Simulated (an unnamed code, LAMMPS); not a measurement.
## Hybrid functionals on liquid ZrO2 at 3073 K (195 atoms)

Aim: see how levels and forces of liquid ZrO2 at 3073 K (195 atoms) change from semilocal to hybrid functionals, and at what cost.

Method: Kohn-Sham DFT, PBE, PAW (set soft_2), plane waves, in the unnamed code.

**Experiments to compare with.** High-energy synchrotron X-ray diffraction on an aerodynamically levitated, laser-heated ZrO2 drop at 2,600-2,800 °C gave the total correlation function T(r) (“Atomic and electronic structures of an extremely fragile liquid”, 2014, PMC4284809): nearest Zr–O distance 2.1 Å at 3073 K.

This is a report of a sequence of runs, with most program output left out.

### Step 1. The structure

The cell holds 195 atoms: 130 O and 65 Zr. Its edges and angles: a = 14.398 Å, b = 14.398 Å, c = 14.398 Å, α = 90.0°, β = 90.0°, γ = 90.0°. 195 atoms (130 O, 65 Zr) placed at random at 4.46 g/cm³, melted at 4500 K for 20 ps at fixed volume with the Morse and Coulomb pair potential with partial charges (Pedone, Malavasi, Menziani, Cormack and Segre, J. Phys. Chem. B 110, 11780 (2006)). Snapshot at the end of a hold of 20 ps at 3073 K and fixed volume.

Before any run, some limits are plain. The starting topology of bonds comes from the classical model, and needn't be the one that DFT or experiment would give. The Brillouin zone is sampled at Γ only, in a cell whose shortest periodic width is 14 Å.

### Step 2. The classical run that made the cell

A classical potential supplies the starting structure, since it reaches far longer times than DFT.

This step: classical MD, Morse and Coulomb pair potential with partial charges (Pedone, Malavasi, Menziani, Cormack and Segre, J. Phys. Chem. B 110, 11780 (2006)) (LAMMPS 22 Jul 2025 - Update 4).

The input, in.lmp:

```
# melt-quench of O130Zr65
units metal
atom_style charge
boundary p p p
region box block 0 14.3980 0 14.3980 0 14.3980
create_box 2 box
mass 1 15.9990   # O
mass 2 91.2240   # Zr
create_atoms 1 random 130 271685 NULL overlap 1.5 maxtry 2000
create_atoms 2 random 65 271692 NULL overlap 1.5 maxtry 2000
pair_style hybrid/overlay pedone 5.5 coul/long 8.0
pair_coeff * * coul/long
pair_coeff 1 1 pedone 0.042395 1.379316 3.618701 22   # O-O
pair_coeff 1 2 pedone 0.206237 2.479675 2.436997 1   # Zr-O
set type 1 charge -1.2
set type 2 charge 2.4
kspace_style pppm 1.0e-4
neigh_modify delay 0 every 1 check yes
thermo_style custom step time temp pe press density
thermo_modify norm yes
timestep 0.002
thermo 100
min_style cg
minimize 1e-4 1e-4 200 2000
reset_timestep 0
velocity all create 4500 271686 mom yes dist gaussian
fix lim all nve/limit 0.05
fix lan all langevin 4500 4500 0.2 271687 zero yes
thermo 500
run 1000 post no
unfix lim
unfix lan
thermo 1666
fix md all nvt temp 4500 4500 0.2
run 10000 post no
unfix md
thermo 1666
fix md all nvt temp 4500 3073 0.2
run 5000 post no
unfix md
compute msd all msd com yes
thermo 2500
fix md all nvt temp 3073 3073 0.2
run 10000 post no
print "== T3073: mean square displacement over the hold $(c_msd[4]:%.2f) A^2"
unfix md
uncompute msd
write_dump all custom T3073.dump id type xs ys zs modify sort id
```

The run is started by

```sh
$ lmp -in in.lmp -log none -nocite
```

### Step 3. Plane-wave single point

This run is the reference for what follows, at a cutoff of 420 eV.

The input, input.yaml:

```yaml
crystal:
  lattice:
    - [14.398, 0.0, 0.0]
    - [0.0, 14.398, 0.0]
    - [0.0, 0.0, 14.398]
  atoms:
    - { symbol: O, position: [0.50911, 0.62941, 0.12966] }
    - { symbol: O, position: [0.00054, 0.22159, 0.38166] }
    - { symbol: O, position: [0.60483, 0.98481, 0.74707] }
    - { symbol: O, position: [0.69605, 0.36779, 0.76228] }
    - { symbol: O, position: [0.34039, 0.7323, 0.6991] }
    - { symbol: O, position: [0.77669, 0.08032, 0.85296] }
    - { symbol: O, position: [0.2351, 0.60805, 0.05866] }
    - { symbol: O, position: [0.13454, 0.61142, 0.37312] }
    - { symbol: O, position: [0.66486, 0.58814, 0.00488] }
    - { symbol: O, position: [0.00183, 0.70878, 0.42245] }
    - { symbol: O, position: [0.23242, 0.02056, 0.52476] }
    - { symbol: O, position: [0.44163, 0.44854, 0.23208] }
    - { symbol: O, position: [0.83308, 0.50945, 0.09629] }
    - { symbol: O, position: [0.0432, 0.06771, 0.524] }
    - { symbol: O, position: [0.42308, 0.82667, 0.45017] }
    - { symbol: O, position: [0.09271, 0.02631, 0.86145] }
    - { symbol: O, position: [0.0673, 0.7346, 0.6289] }
    - { symbol: O, position: [0.594, 0.4123, 0.90332] }
    - { symbol: O, position: [0.41672, 0.8587, 0.82025] }
    - { symbol: O, position: [0.2599, 0.15288, 0.24637] }
    - { symbol: O, position: [0.19253, 0.50214, 0.53463] }
    - { symbol: O, position: [0.16261, 0.41036, 0.94677] }
    - { symbol: O, position: [0.58682, 0.19914, 0.5273] }
    - { symbol: O, position: [0.92104, 0.4543, 0.39584] }
    - { symbol: O, position: [0.03915, 0.28088, 0.6531] }
    - { symbol: O, position: [0.58245, 0.72256, 0.64951] }
    - { symbol: O, position: [0.4973, 0.79459, 0.26268] }
    - { symbol: O, position: [0.86306, 0.36864, 0.56052] }
    - { symbol: O, position: [0.30655, 0.46809, 0.43022] }
    - { symbol: O, position: [0.20757, 0.98295, 0.2935] }
    - { symbol: O, position: [0.39605, 0.81941, 0.99154] }
    - { symbol: O, position: [0.33247, 0.67678, 0.36545] }
    [... 157 atom lines left out ...]
    - { symbol: Zr, position: [0.94391, 0.03345, 0.8608] }
    - { symbol: Zr, position: [0.72605, 0.92642, 0.47018] }
    - { symbol: Zr, position: [0.97389, 0.99089, 0.63597] }
    - { symbol: Zr, position: [0.38896, 0.95466, 0.47892] }
    - { symbol: Zr, position: [0.37173, 0.02839, 0.00376] }
    - { symbol: Zr, position: [0.52565, 0.8305, 0.93612] }
kpoints:
  mp_grid: { grid: [1, 1, 1] }
hamiltonian:
  xc: pbe
scf:
  occupations: { method: fermi_dirac, width: 0.05 }
output:
  forces: true
  stress: true
  populations: true
  dos:
    method: { smearing: { sigma: 0.08 } }
    de: 0.1
    projected: { site_lists: { O: [O], Zr: [Zr] } }
  eigenvalues: true
  write_density: true
  write_potential: true
  volumetric_format: npy
```

The run is started by

```sh
$ dft run input.yaml --threads 6 --pin off --max-ram 102400MiB --backend cuda --events-out ev --progress --plain --runs-dir out
```

It took 8.9 s on 1 × NVIDIA H100 80GB HBM3 with 6 threads of AMD EPYC 7R13 (Zen 3), shared host; peak memory 1.6 GiB; 14 s of CPU time.

That memory is the host's; the program planned up to 9.3 GiB on the GPU.

The program notes that the exchange-correlation potential is rough where the density is thin.

Numbers from this run:

```yaml
free_energy: -345951.4971 eV
free_energy_per_atom: -1774.1102 eV/atom
scf_cycles: 15
pressure: -8.99 GPa
r_m_s_force_component: 1.552 eV/Å
longest_force: 5.806 eV/Å
fermi_energy: 8.606 eV
spacing_of_highest_filled_and_lowest_empty_level: 0.4354 eV
spilling_of_the_projection: 0.00471
```

The r.m.s. force component of 1.6 eV/Å and the pressure of -9.0 GPa set the scale for the differences below.

### Step 4. Functional HSE06

HSE06 mixes in a quarter of exact exchange at short range, which counters self-interaction, at a higher cost.

This step: Kohn-Sham DFT, HSE06, PAW (set soft_2), plane waves (unnamed code).

Changes to input.yaml since step 3:

```diff
@@ -10,3 +10,3 @@
 hamiltonian:
-  xc: pbe
+  xc: hse06
 scf:
@@ -22,4 +22 @@
   eigenvalues: true
-  write_density: true
-  write_potential: true
-  volumetric_format: npy
```

Run time: 5.2 min. Hardware: 1 × NVIDIA H100 80GB HBM3 with 6 threads; peak memory 16 GiB; 25 min of CPU time.

That memory is the host's; the program planned up to 13.2 GiB on the GPU.

The program notes that the exchange threshold is loose for the stress and the SCF threshold is loose for the stress.

Forces differ from the reference by 200 meV/Å r.m.s., 13 % of their size; the pressure by -4.8 GPa and the gap by +0.86 eV. It took 5.2 min and 33 cycles; the reference's time can't be set against it, since the two runs asked for unlike analyses.

Numbers from this run:

```
free energy                                      : -346072.8609 eV
free energy per atom                             : -1774.7326 eV/atom
SCF cycles                                       : 33
pressure                                         : -13.76 GPa
r.m.s. force component                           : 1.68 eV/Å
longest force                                    : 6.134 eV/Å
Fermi energy                                     : 8.377 eV
gap (highest filled to lowest empty level) : 1.291 eV
spilling of the projection                       : 0.0054
```

Length of the force by element and coordination:

```tsv
element	coordination	atoms	mean length of the force (eV/Å)	spread	least	most
O	all	130	2.34	0.971	0.403	5.57
O	2	25	2.21	0.934	0.403	4.50
O	3	96	2.36	1.00	0.426	5.57
O	4	9	2.41	0.627	0.876	3.06
Zr	all	65	3.30	1.30	0.504	6.13
Zr	5	23	3.27	1.49	0.504	6.02
Zr	6	35	3.26	1.17	0.875	6.13
Zr	7	7	3.61	1.25	1.63	5.28
```

Löwdin charges by element and coordination (they lack the spilled electrons, 0.043 e an atom on average):

```tsv
element	coordination	atoms	mean charge (e)	spread	least	most
O	all	130	-0.750	0.0481	-0.862	-0.627
O	2	25	-0.767	0.041	-0.832	-0.669
O	3	96	-0.743	0.0477	-0.861	-0.627
O	4	9	-0.775	0.0487	-0.862	-0.688
Zr	all	65	1.63	0.0656	1.52	1.79
Zr	5	23	1.63	0.0722	1.53	1.79
Zr	6	35	1.63	0.0636	1.52	1.76
Zr	7	7	1.62	0.0501	1.58	1.72
```

States in the cell by windows of 1 eV, zero at the Fermi level; the larger projections on atomic orbitals stand beside the total:

```tsv
from (eV)	to (eV)	total	O p	Zr d
-10	-9	0.0	0.0	0.0
-9	-8	16.8	11.9	3.8
-8	-7	75.2	54.4	17.0
-7	-6	127.6	95.9	25.9
-6	-5	146.5	115.5	24.3
-5	-4	156.4	131.1	18.8
-4	-3	141.3	124.5	11.7
-3	-2	89.5	80.8	6.0
-2	-1	24.7	22.5	1.5
-1	0	2.0	1.8	0.1
0	1	4.3	0.6	3.4
1	2	50.2	5.6	40.6
2	3	101.0	10.8	82.4
3	4	135.8	16.9	106.3
```

The curve was stored every 0.100 eV, coarse against its broadening of 0.08 eV, so these counts are rough.

Between -26 and -10 eV lie 260 more states.

The stored curve holds about 1040 of the 1560 electrons; the rest, give or take the few that broadening carries across the Fermi level, lie in deeper levels below its range.

The levels nearest the highest filled one (over half full), pooled over k-points and spins:

```tsv
level less the highest filled one (eV)	occupation
-0.845	2
-0.768	2
-0.761	2
-0.503	2
-0.495	2
0	2
1.29	0
1.60	0
1.73	0
1.77	0
1.80	0
1.87	0
```

### Step 5. Functional r2SCAN (500 eV)

The meta-GGA r2SCAN uses the kinetic energy density as well as the density and its gradient. Besides, the cutoff goes from 420 to 500 eV.

This step: Kohn-Sham DFT, r2SCAN, PAW (set soft_2), plane waves (unnamed code).

Changes to input.yaml since step 4:

```diff
@@ -10,3 +10,3 @@
 hamiltonian:
-  xc: hse06
+  xc: r2scan
 scf:
```

It took 8.5 s on 1 × NVIDIA H100 80GB HBM3 with 6 threads; peak memory 1.8 GiB; 15 s of CPU time.

That memory is the host's; the program planned up to 11.4 GiB on the GPU.

Forces differ from the reference by 97 meV/Å r.m.s., 6.2 % of their size; the pressure by -3.1 GPa and the gap by +0.11 eV.

### Step 6. Functional LDA

LDA has no gradient correction and tends to overbind.

This step: Kohn-Sham DFT, LDA, PAW (set soft_2), plane waves (unnamed code).

Changes to input.yaml since step 5:

```diff
@@ -10,3 +10,3 @@
 hamiltonian:
-  xc: r2scan
+  xc: lda
 scf:
```

It took 5.9 s on 1 × NVIDIA H100 80GB HBM3 with 6 threads; peak memory 1.6 GiB; 9.6 s of CPU time.

That memory is the host's; the program planned up to 9.4 GiB on the GPU.

Forces differ from the reference by 150 meV/Å r.m.s., 9.7 % of their size; the pressure by -7.9 GPa.

### Step 7. Functional PBEsol

PBEsol restores the gradient expansion of exchange for slowly varying densities and usually gives shorter bonds in solids than PBE.

This step: Kohn-Sham DFT, PBEsol, PAW (set soft_2), plane waves (unnamed code).

Changes to input.yaml since step 6:

```diff
@@ -10,3 +10,3 @@
 hamiltonian:
-  xc: lda
+  xc: pbesol
 scf:
```

Elapsed: 6.7 s, on 1 × NVIDIA H100 80GB HBM3 with 6 threads; peak memory 1.6 GiB.

That memory is the host's; the program planned up to 9.3 GiB on the GPU.

Forces differ from the reference by 83 meV/Å r.m.s., 5.4 % of their size; the pressure by -4.3 GPa and the gap by +0.0084 eV.

### Step 8. Another try, on a changed input

A doubtful change is made on purpose, to see how the program answers.

This step: Kohn-Sham DFT, PBE, PAW (set soft_2), plane waves (unnamed code).

input.yaml, the sections that differ from step 7:

```yaml
hamiltonian:
  xc: pbe
scf:
  occupations: { method: fermi_dirac, width: 0.05 }
  max_iter: [1, 2]
output:
  forces: true
# crystal, kpoints: as in step 7
```

Wall time 0.05 s (6 threads); peak memory 0.027 GiB.

The run ended with an error.

The program's message: “Error: YAML parse error: error: line 208 column 13: expected string scalar”

The fault in the input: a value that the key doesn't take.

### Step 9. The ladder side by side

Each row is set against the plane-wave reference (Kohn-Sham DFT, PBE, PAW (set soft_2), plane waves; r.m.s. force component 1.55 eV/Å). Times are for 1 × NVIDIA H100 80GB HBM3 with 6 threads of AMD EPYC 7R13 (Zen 3), shared host. The reference's time includes grids, which some other runs skip.

```tsv
run	Δ force, r.m.s. (meV/Å)	share of r.m.s. force (%)	Δ pressure (GPa)	Δ gap (eV)	cycles	time	host memory (GiB)	planned on the GPU (GiB)
reference	-	-	-	-	15	8.9 s	1.6	9.3
functional HSE06	200	12.9	-4.77	0.855	33	5.2 min	16	13
functional r2SCAN (500 eV)	96.6	6.23	-3.06	0.111	15	8.5 s	1.8	11
functional LDA	150	9.67	-7.90	0.0015	16	5.9 s	1.6	9.4
functional PBEsol	83.1	5.36	-4.32	0.0084	15	6.7 s	1.6	9.3
```

### Step 10. The reference in detail

With the settings judged, the reference run is read for its physics.

Neighbours are counted within 2.82 Å (O-Zr).

Length of the force by element and coordination:

```tsv
element	coordination	atoms	mean length of the force (eV/Å)	spread	least	most
O	all	130	2.16	0.918	0.410	5.41
O	2	25	1.98	0.830	0.484	4.07
O	3	96	2.20	0.962	0.410	5.41
O	4	9	2.20	0.532	0.905	2.73
Zr	all	65	3.04	1.19	0.447	5.81
Zr	5	23	2.96	1.32	0.447	5.19
Zr	6	35	3.02	1.07	1.15	5.81
Zr	7	7	3.40	1.22	1.38	5.02
```

Löwdin charges by element and coordination (they lack the spilled electrons, 0.038 e an atom on average):

```tsv
element	coordination	atoms	mean charge (e)	spread	least	most
O	all	130	-0.674	0.0452	-0.781	-0.556
O	2	25	-0.688	0.0378	-0.744	-0.596
O	3	96	-0.668	0.0454	-0.779	-0.556
O	4	9	-0.701	0.0447	-0.781	-0.621
Zr	all	65	1.46	0.0564	1.37	1.60
Zr	5	23	1.46	0.0619	1.38	1.60
Zr	6	35	1.46	0.055	1.37	1.58
Zr	7	7	1.46	0.0422	1.42	1.54
```

Density of states as counts of states in windows of 1 eV (from the Fermi level), total and the larger projections:

```tsv
from (eV)	to (eV)	total	O p	Zr d
-14	-8	0.0	0.0	0.0
-8	-7	7.0	4.8	1.7
-7	-6	74.9	52.7	18.4
-6	-5	139.9	102.5	31.0
-5	-4	162.2	126.0	29.0
-4	-3	167.5	139.9	20.8
-3	-2	145.6	128.1	12.6
-2	-1	72.3	65.0	5.3
-1	0	10.5	9.5	0.7
0	1	29.3	4.1	23.0
1	2	94.8	11.9	76.5
2	3	144.7	19.8	113.2
```

The curve was stored every 0.10 eV, coarse against its broadening of 0.08 eV, so these counts are rough.

Between -26 and -14 eV lie 260 more states.

The stored curve holds about 1040 of the 1560 electrons; the rest, give or take the few that broadening carries across the Fermi level, lie in deeper levels below its range.

The levels nearest the highest filled one (over half full), pooled over k-points and spins:

```tsv
level less the highest filled one (eV)	occupation
-0.775	2
-0.645	2
-0.633	2
-0.414	2
-0.346	2
0	1.98
0.435	0.025
0.698	0
0.744	0
0.786	0
0.801	0
0.850	0
```

[end of part 1 of 2]

[Logs are printed without paths, hosts, clocks, repeated set-up lines and the standing remarks that a program may print on its own settings, such as how far it seeks lower states.]

[Hosts, paths, dates, database ids (printed as entryN), source tags and the programs' standing remarks are cut or masked in the printed files.]
